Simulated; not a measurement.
# Be5Au with B on a Be site: unfolded bands, part 2 of 2

Aim: the bands of Be5Au with B on a Be site unfolded onto the small cell's zone, to see what the defect does to them. Spin–orbit coupling is left out of the bands unless a step names it.

DFT, PBEsol, plane-wave PAW, default files, scalar-relativistic.

So far. Step 2 (The host crystal): At -1.5 GPa the cell is away from the equilibrium volume of this level: left free, it would shrink.

### Step 4. Effective bands

The supercell folds the bands of 4 small cells together. Projecting each state on the small cell's wave vectors undoes that and gives the initial-state part of what angle-resolved photoemission maps, without matrix elements.

File input.yaml:

```yaml
crystal:
  lattice:
    - [6.097, 0.0, 0.0]
    - [0.0, 6.097, 0.0]
    - [0.0, 0.0, 6.097]
  atoms:
    - { symbol: Au, position: [-0.0032933382, 0.0032933382, 0.0176401868] }
    - { symbol: Au, position: [0.4918855553, 0.5081144447, -0.0081144447] }
    - { symbol: Au, position: [0.5176401868, 0.0032933382, 0.4967066618] }
    - { symbol: Au, position: [-0.0032933382, 0.4823598132, 0.4967066618] }
    - { symbol: Be, position: [0.7468669363, 0.7476889935, 0.7523110065] }
    - { symbol: Be, position: [0.2523110065, 0.2531330637, 0.7523110065] }
    - { symbol: Be, position: [0.2523110065, 0.7476889935, 0.2468669363] }
    - { symbol: Be, position: [0.7489857339, 0.2510142661, 0.2489857339] }
    - { symbol: Be, position: [0.3639798353, 0.6360201647, 0.6140384859] }
    - { symbol: Be, position: [0.8878336023, 0.1121663977, 0.6368415783] }
    - { symbol: Be, position: [0.8732018979, 0.6237403079, 0.1235287144] }
    - { symbol: Be, position: [0.3762596921, 0.1267981021, 0.1235287144] }
    - { symbol: Be, position: [0.3762596921, 0.3764712856, 0.3732018979] }
    - { symbol: Be, position: [0.8878336023, 0.8631584217, 0.3878336023] }
    - { symbol: Be, position: [0.8732018979, 0.3764712856, 0.8762596921] }
    - { symbol: Be, position: [0.3639798353, 0.8859615141, 0.8639798353] }
    - { symbol: Be, position: [0.6235287144, 0.6237403079, 0.3732018979] }
    - { symbol: Be, position: [0.1368415783, 0.1121663977, 0.3878336023] }
    - { symbol: Be, position: [0.1140384859, 0.6360201647, 0.8639798353] }
    - { symbol: Be, position: [0.6235287144, 0.1267981021, 0.8762596921] }
    - { symbol: Be, position: [0.624218071, 0.375781929, 0.6236591008] }
    - { symbol: B, position: [0.1240034603, 0.8759965397, 0.6240034603] }
    - { symbol: Be, position: [0.1236591008, 0.375781929, 0.124218071] }
    - { symbol: Be, position: [0.624218071, 0.8763408992, 0.124218071] }
kpoints:
  mp_grid: { grid: [6, 6, 6] }
scf:
  occupations: { method: fermi_dirac, width: 0.05 }
  n_extra_bands: 25
hamiltonian:
  xc: pbesol
  pseudopotentials: { kind: paw }
output:
  forces: true
  stress: true
  dos:
    projected:
      site_lists:
        Au: [0, 1, 2, 3]
        Be: [4, 5, 6, 7, 8, 9, 10, 11, 12, 13, 14, 15, 16, 17, 18, 19, 20, 22, 23]
        B: [21]
    de: 0.05
    e_range: [-30, 12]
    method: { smearing: { sigma: 0.1, scheme: gaussian } }
  eigenstates:
    kpoints:
      - [0.0, 0.0, 0.0]
      - [0.0, 0.0, -0.1]
      - [0.0, 0.0, -0.2]
      - [0.0, 0.0, -0.3]
      - [0.0, 0.0, -0.4]
      - [0.0, 0.0, -0.5]
      # [... 32 more points ...]
      - [0.25, 0.0, 0.0]
      - [0.125, 0.0, 0.0]
    e_range: [-9.0, 4.0]
    unfold: { supercell_matrix: [[-1, 1, 1], [1, -1, 1], [1, 1, -1]] }
```

The run is started by

```
> dft run input.yaml --threads 4 --pin off --max-ram 10240MiB --backend cpu --events-out ev --progress --plain --runs-dir out
```

Numbers of over 12 decimals in the logs are rounded to 6 here.

The log of the run:

```text
[...]
Crystal: 24 atoms, lattice volume = 226.646 Å³
Basis set: ecut = 420 eV, 4385 PW (Γ), exchange–correlation on 90×90×90 points (8 copies of the dense FFT grid, shifted against one another)
Bands: 84, of which v1, the nominal top of the filled ones, is band 59 counted from 1 (58 counted from 0)
Symmetry: 6 space group operations
[...]
k-points: 32 of 216 (time reversal used)
[...]
SCF iter   1: F=—  HF=-53899.165086 eV  |F-HF|=—  |Δ(HF+E_count)|=         —  Δρ=2.83e-3  dr2=3.30e-2  ethr=1.77e-3  ⟨swp⟩=8.9  Hψ=14809  notcnv=0  defer=340
[...]
SCF iter   7: F=-53899.155361 eV  HF=-53899.155361 eV  |F-HF|=3.18e-8  |Δ(HF+E_count)|=   4.03e-8  Δρ=3.12e-6  dr2=3.50e-8  ethr=8.55e-11  ⟨swp⟩=12.7  Hψ=13555  notcnv=0
SCF 1 converged in 7 iterations: F = -53899.155361 eV  dr2 = 3.50e-8
[...]
NSCF: frozen V_eff on 40 k-points
SCF converged after 7 iterations
Free energy (F): -53899.155361 eV
[...]
Internal energy: -53899.123554 eV  (E = F + TS)
E sigma→0 (E₀):  -53899.139457 eV
Entropy (-TS):   -0.031807 eV (-1.325 meV/atom)
Fermi energy:    12.726501 eV
[...]
--- Forces (eV/Å), atoms counted from 1 ---
  atom   1  Au    -0.00226809     0.00226809     0.00927879
  atom   2  Au     0.00811518    -0.00811518     0.00811518
  atom   3  Au     0.00927879     0.00226809    -0.00226809
  atom   4  Au    -0.00226809    -0.00927879    -0.00226809
  atom   5  Be    -0.00020443     0.00438260    -0.00438260
  atom   6  Be    -0.00438260     0.00020443    -0.00438260
  atom   7  Be    -0.00438260     0.00438260    -0.00020443
  atom   8  Be    -0.02272466     0.02272466    -0.02272466
  atom   9  Be     0.00754904    -0.00754904     0.01435292
  atom  10  Be    -0.00236816     0.00236816     0.01094455
  atom  11  Be    -0.00995814    -0.00628516    -0.00223399
  atom  12  Be     0.00628516     0.00995814    -0.00223399
  atom  13  Be     0.00628516     0.00223399    -0.00995814
  atom  14  Be    -0.00236816    -0.01094455    -0.00236816
  atom  15  Be    -0.00995814     0.00223399     0.00628516
  atom  16  Be     0.00754904    -0.01435292     0.00754904
  atom  17  Be    -0.00223399    -0.00628516    -0.00995814
  atom  18  Be     0.01094455     0.00236816    -0.00236816
  atom  19  Be     0.01435292    -0.00754904     0.00754904
  atom  20  Be    -0.00223399     0.00995814     0.00628516
  atom  21  Be     0.00303973    -0.00303973     0.00295610
  atom  22  B     -0.01404802     0.01404802    -0.01404802
  atom  23  Be     0.00295610    -0.00303973     0.00303973
  atom  24  Be     0.00303973    -0.00295610     0.00303973
  max |Σ_I F_I| component: 3.67e-6 eV/Å
--- Stress (GPa, compression-positive) ---
       -2.965075       2.219582      -2.219582
        2.219582      -2.965075       2.219582
       -2.219582       2.219582      -2.965075
  P = ⅓ Tr σ = -2.9651 GPa (-29.651 kbar)
--- Band table (eV; the first three rows and the last of 32) ---
  k-point 0: bands = [... 55 lower, 10.9149, 11.3133, 11.3556, 11.3556, 13.9286, 14.4074, 14.4791, 14.4791, ... 21 higher]
  k-point 1: bands = [... 55 lower, 10.8304, 11.1136, 11.3594, 11.3841, 13.5920, 14.3026, 14.8228, 14.8279, ... 21 higher]
  k-point 2: bands = [... 55 lower, 10.7604, 11.1503, 11.4937, 11.6819, 12.2959, 14.8483, 15.0445, 15.0999, ... 21 higher]
  k-point 31: bands = [... 55 lower, 10.1056, 12.6102, 13.1259, 13.1259, 13.4634, 13.4634, 13.5089, 13.6570, ... 21 higher]
```

Elapsed: 35 s, on 4 threads of AMD EPYC 7B13 (Zen 3), shared host; peak memory 1.3 GiB.

Numbers from this step:

```yaml
pressure: -2.965 GPa
zero_of_energy: Fermi level
share_of_occupied_states_in_no_projected_shell: 0.1677 of the occupied states in the window
dos_at_the_fermi_level: 3.857 states/eV/cell
```

A(k,E), total over k along the path and E. Zero: Fermi level.

Ten even steps from '0' (0.0 eV⁻¹) to '9' (4.7 eV⁻¹), each cell a mean:
```
125510002210001311244001210020
335100001231011233230000111010
043000000122332220310000111300
940000000002123689412222124100
420000000002312134784233310000
010000000000100100013343200000
001000000001032100000111020000
001100000120000000000000002000
100211001100002211100000001310
750011111000011146540000001211
143000100000020231126300021111
005300000221201300110364310010
000510122113212100011112100012
000173100122132000001122210000
122136212200120111211111231011
100012453101212111011000022345
000001111354210000002000016411
000012876431320000001466554677
564698566457556655566544443345
899731001342346998887766531120
012345555433553111123100235745
000000111223100000000222125411
```
Columns: k along the path (Å⁻¹) from 0 to 4.62 (not evenly spaced); rows upwards: E (eV) from -8.7 to 3.7.

Peaks of A(k,E) at the labelled points: for each region the eleven nearest the zero at most, each over 6 % of that point's highest, and the highest may be left out; weight and spread sum the levels within three half widths or 0.3 eV, so near peaks share levels. Peaks of the spectral function, the first 40 of 65 rows:

```tsv
point	weight on	E (eV)	A (1/eV)	weight near the peak	rms spread of levels (eV)
Γ	total	-7.4	17.16	2.711	0.005
Γ	total	-6.94	11.46	1.852	0.039
Γ	total	-4.8	4.39	0.729	0.033
Γ	total	-3.94	1.77	0.272	0
Γ	total	-2.14	1.331	0.178	0
Γ	total	-1.82	6.606	1.036	0
Γ	total	-1.4	9.484	1.757	0.021
Γ	total	1.2	6.041	0.922	0
Γ	total	1.74	14.09	2.878	0.034
Γ	total	2.94	7.935	1.274	0
X	total	-6.48	6.757	3.882	0.152
X	total	-6.28	9.572	2.906	0.093
X	total	-5.48	2.173	0.315	0
X	total	-5	4.72	1.757	0.087
X	total	-4.84	6.751	1.757	0.087
X	total	-3.94	1.637	0.243	0
X	total	-3.46	4.146	0.66	0
X	total	-2.14	1.796	0.274	0
X	total	-1.82	2.077	0.321	0
X	total	-1.38	2.507	0.414	0.014
X	total	2.94	1.501	0.242	0
U	total	-3.02	2.383	0.667	0.142
U	total	-2.74	1.771	0.68	0.144
U	total	-1.46	0.734	0.111	0
U	total	-0.44	5.453	0.861	0
U	total	1.5	0.45	0.104	0.14
U	total	2.14	1.07	0.632	0.124
U	total	2.42	3.201	0.926	0.187
U	total	2.68	2.114	1.157	0.219
U	total	2.94	2.813	1.108	0.152
U	total	3.06	3.064	0.814	0.069
U	total	3.42	1.083	0.305	0.13
K	total	-3.02	2.383	0.667	0.142
K	total	-2.74	1.771	0.68	0.144
K	total	-1.46	0.734	0.111	0
K	total	-0.44	5.453	0.861	0
K	total	1.5	0.45	0.104	0.14
K	total	2.14	1.07	0.632	0.124
K	total	2.42	3.201	0.926	0.187
K	total	2.68	2.114	1.157	0.219
```

The DOS has structure finer than the step of the table below, so its rows give means over 1 eV, whole bins alone (the curve runs from -13.8 to 5.97 eV). Peaks (eV: height): total -7.8: 18.1, -7.3: 20.6, -6.4: 32.0, 4.8: 10.9; Au 5d -7.3: 16.6, -6.4: 28.9; Be 2s -9.5: 3.00, -7.8: 6.09, -4.3: 3.61, -3.6: 3.53; Be 2p* -2.7: 4.81, 2.7: 5.31, 4.2: 4.93, 5.1: 6.61; Au 6s -10.4: 1.00, -9.9: 1.22, -9.5: 1.44, -6.6: 1.48.

* holds the states left over by the projection beside any projected weight of its own, shared among the starred shells. The DOS by E, zero at the Fermi level; means over each step; 7 of 8 lines; values in states/eV/cell:

```tsv
E (eV)	total	Au 5d	Be 2s	Be 2p*	Au 6s	B 2p	Au 6p*
-13	0	0	0	0	0	0	0
-12	0.892	0.0105	0.524	0.00573	0.197	0.00312	0.00275
-11	1.70	0.0439	0.933	0.0169	0.360	0.0241	0.00873
-10	3.45	0.243	1.91	0.0491	0.883	0.141	0.0201
-9	4.21	0.785	2.17	0.0884	0.743	0.203	0.0314
-8	11.9	6.40	4.17	0.356	0.355	0.451	0.0977
-7	20.6	17.0	1.52	0.687	0.836	0.359	0.151
-6	11.7	8.84	1.19	0.396	0.842	0.247	0.0939
-5	6.51	2.14	2.23	0.778	0.445	0.584	0.175
-4	7.97	1.65	2.98	1.84	0.285	0.698	0.397
-3	7.40	0.707	1.89	3.22	0.332	0.515	0.682
-2	3.67	0.268	0.613	1.96	0.138	0.251	0.414
-1	2.80	0.343	0.738	1.21	0.0517	0.177	0.256
0	4.04	0.322	0.714	2.14	0.0798	0.269	0.450
1	4.29	0.235	1.16	2.02	0.158	0.185	0.426
2	6.84	0.254	1.84	3.21	0.452	0.302	0.678
3	7.78	0.222	2.12	3.93	0.359	0.234	0.829
4	7.77	0.167	2.09	4.10	0.315	0.195	0.864
5	9.25	0.126	1.89	5.62	0.214	0.188	1.18
```

This run's widths, added to any smearing of the DOS itself: Gaussian 0.15 eV, Lorentzian 0.2 eV plus 0.05 an eV of depth. The intensity by binding energy, zero at the Fermi level; values in % of the maximum within 13 eV:

```tsv
binding energy (eV)	21.2 eV	150 eV	1486.7 eV	5414.7 eV	9251.7 eV
-1.0	0.587	0.704	0.429	0.433	0.442
-0.5	0.872	1.05	0.573	0.579	0.595
0.0	3.90	4.73	1.81	1.85	1.94
0.5	5.99	7.07	2.74	2.81	2.95
1.0	5.92	7.63	3.13	3.15	3.25
1.5	5.52	6.58	2.85	2.91	3.04
2.0	5.92	6.77	2.81	2.92	3.12
2.5	10.4	12.4	4.64	4.85	5.25
3.0	12.3	15.9	6.25	6.43	6.83
3.5	15.7	21.5	8.88	9.00	9.40
4.0	18.0	24.8	11.7	11.7	12.0
4.5	22.1	29.5	15.6	15.6	15.9
5.0	22.6	28.7	18.0	18.1	18.4
5.5	25.8	30.3	23.1	23.3	23.7
6.0	48.9	51.7	47.5	47.6	48.0
6.5	97.9	97.9	98.0	98.0	98.0
7.0	84.0	85.8	82.9	82.8	82.7
7.5	66.3	71.4	63.2	63.0	62.9
8.0	44.9	54.2	40.0	39.8	39.9
8.5	23.1	32.1	19.0	19.1	19.5
9.0	13.0	20.7	10.1	10.4	11.0
9.5	9.15	16.8	6.54	6.96	7.77
10.0	6.65	13.8	4.40	4.80	5.56
10.5	4.62	10.9	2.96	3.24	3.83
11.0	2.84	8.87	2.09	2.26	2.65
11.5	-	8.42	1.68	1.81	2.17
12.0	-	4.99	1.17	1.26	1.47
12.5	-	2.44	0.824	0.862	0.952
13.0	-	1.50	0.643	0.663	0.710
13.5	-	1.09	0.528	0.541	0.572
```

Maxima picked by a test of local sharpness, so broad peaks and shoulders can be missing; peaks within 0.45 eV of a curve's cut are left out. Valence peaks, by row:

```tsv
photon energy (eV)	binding energy (eV)	height (% of the maximum within 13 eV)	main shell	its share (%)
21.2	6.6	100	Au 5d	96.24
21.2	1.05	6.004	Au 5d	47.98
21.2	0.3	6.464	Au 5d	39.1
150	6.6	100	Au 5d	91.36
150	1.05	7.722	Be 2s	50.15
150	0.3	7.502	Be 2s	45.02
1487	6.6	100	Au 5d	99.12
5415	6.6	100	Au 5d	98.43
9252	6.6	100	Au 5d	97.33
```

Shapes are the site's partial DOS without matrix elements, which overweights lines from ligand s bands. The intensity by emission energy less the core level's binding energy, zero at the Fermi level; read off at these points; values in % of the unpolarised maximum:

```tsv
emission energy less the core level's binding energy (eV)	Au L-beta5	B K
-13.50	17.8	0.696
-13.00	20.3	0.879
-12.50	23.3	1.19
-12.00	27.0	1.84
-11.50	31.4	3.04
-11.00	36.8	5.51
-10.50	43.2	11.0
-10.00	50.9	17.7
-9.50	59.6	22.6
-9.00	69.4	27.6
-8.50	79.4	40.0
-8.00	88.6	55.0
-7.50	95.8	52.0
-7.00	99.6	45.6
-6.82	100.0	44.8
-6.50	99.3	43.2
-6.00	95.1	37.7
-5.50	88.1	43.7
-5.00	79.4	73.0
-4.50	70.4	99.2
-4.42	69.0	99.8
-4.00	61.7	83.9
-3.50	53.8	74.7
-3.00	46.7	66.2
-2.50	40.5	56.6
-2.00	35.2	34.0
-1.50	30.7	29.6
-1.00	26.8	25.0
-0.50	23.4	32.2
0.00	20.6	21.6
0.50	18.1	2.27
1.00	15.9	1.01
```

Window up to 6.0 eV. Shell moments, by row:

```tsv
element	shell	occupied states an atom	centre of occupied part (eV)	rms width of occupied part (eV)	centre up to the window's top (eV)	rms width up to the window's top (eV)
Au	6s	1.378	-7.303	2.662	-4.936	4.992
Au	6p*	0.6433	-3.346	2.215	1.165	3.794
Au	5d	9.656	-6.575	1.374	-6.306	2.069
B	2s	1.445	-8.229	3.156	-5.785	5.315
B	2p	3.803	-5.013	2.551	-2.965	4.189
Be	2s	1.119	-6.437	2.895	-3.229	5.244
Be	2p*	0.6199	-3.197	2.069	1.272	3.686
```

The spectra weight each projected shell by its atomic cross section (Dirac–Hartree–Slater) and angular factor, for linear light with the analyser at 54.7° from the polarisation. Broadening, on top of any smearing of the DOS itself: a Gaussian of 0.15 eV and a Lorentzian of 0.2 eV plus 0.05 times the binding energy (full widths), Fermi edge at 77 K. Curves are cut 10 eV under the photon energy, above any shell that the free atom's threshold puts out of reach, or at the lower edge of the window: 11.2 eV at 21.2 eV, 13.8 eV at 150 eV, 13.8 eV at 1486.7 eV, 13.8 eV at 5414.7 eV and 13.8 eV at 9251.7 eV. A star in tables and legends marks shells that hold the states left over by the projection (16.8 % of the filled ones), a stand-in for orbitals that the files don't project on. Dipole terms alone, which is rough above 3 keV; no background, satellites or final-state effects.

Share of each shell in the spectrum's area (%), by photon energy:

```tsv
shell	21.2 eV	150 eV	1486.7 eV	5414.7 eV	9251.7 eV
Au 6s	0.3	2.0	1.6	3.4	5.8
Au 5d	81.0	63.5	97.0	95.8	93.2
B 2s	0.6	4.3	0.2	0.1	0.1
B 2p	4.2	1.7	0.0	0.0	0.0
Be 2s	9.9	27.2	1.0	0.3	0.3
Be 2p*	3.6	1.0	0.0	0.0	0.0
```

States with weight above 0.08 nearest the zero at Γ of the zone, within the window kept, -9.0 to 3.9 eV (levels that the program groups as degenerate share a row):

```tsv
E (eV)	weight, total
-3.94	0.27
-2.13	0.18
-1.81	1.04
-1.41	0.85
-1.37	0.91
1.20	0.92
1.68	0.96
1.75	1.91
2.95	1.27
3.75	0.81
```

States with weight above 0.08 nearest the zero at X of the zone, within the window kept, -9.0 to 3.9 eV (levels that the program groups as degenerate share a row):

```tsv
E (eV)	weight, total
-5.01	0.66
-4.84	0.66
-4.82	0.33
-4.79	0.10
-3.94	0.24
-3.45	0.66
-2.13	0.27
-1.81	0.32
-1.37	0.36
2.95	0.24
```

The largest force component on a free atom is 0.023 eV/Å, so the atoms are at rest for these settings too. At the Fermi level the DOS is 3.86 states/eV a cell.

### Step 5. Outcome

```
least gap of the main run, on its meshes and path                                                       : under 0.05 eV or none
weight of the stored levels near the edges (6 eV each way at most) held by levels of under half a state : 42 %, in 15.2 levels a point
strongest listed peak within 13 eV of the zero, at 1486.7 eV                                            : 6.6 eV binding, mostly Au 5d
strongest listed peak within 13 eV of the zero, at 21.2 eV                                              : 6.6 eV binding, mostly Au 5d
Au 5d centre of the filled part                                                                         : -6.57 eV (9.7 states an atom)
```

In words: In Be5Au with B on a Be site, 31 % of the unfolded weight of the stored levels near the edges (6 eV each way at most) lies in levels of weight 0.8 or more, which follow one band of the small cell, and 42 % in levels under 0.5 (counting the strongest levels, 40 or so a point); close or degenerate levels can share a band's weight without a visible splitting, and the cell has no clear gap on its mesh. At 21.2 eV the valence spectrum has its highest listed peak within 10.8 eV at 6.6 eV (Au 5d). At 1486.7 eV the valence spectrum has its highest listed peak within 13 eV at 6.6 eV (Au 5d). The shell named is the one with most of the intensity, cross sections included, not always the one with most states there. Semilocal functionals put filled localised shells such as Au 5d too near the top of the filled states. Spin–orbit coupling is left out, which matters for the heavy atoms here. Point labels of the unfolded spectra are those of the small cell's ideal zone; band tables of other cells use their own zones, and a strained cell shifts the points a little. One cell of 24 atoms and one direction of each star were sampled; over many such cells the split levels would merge into broadened bands.

[Logs are printed without paths, hosts, clocks, repeated set-up lines and the standing remarks that a program may print on its own settings, such as how far it seeks lower states.]

[Hosts, paths, dates, database ids (printed as entryN), source tags and the programs' standing remarks are cut or masked in the printed files.]

[Maps of the electrostatic potential energy from the program leave out the sawtooth potential of an applied field or a dipole correction, so their vacuum need not be flat; work functions include it.]
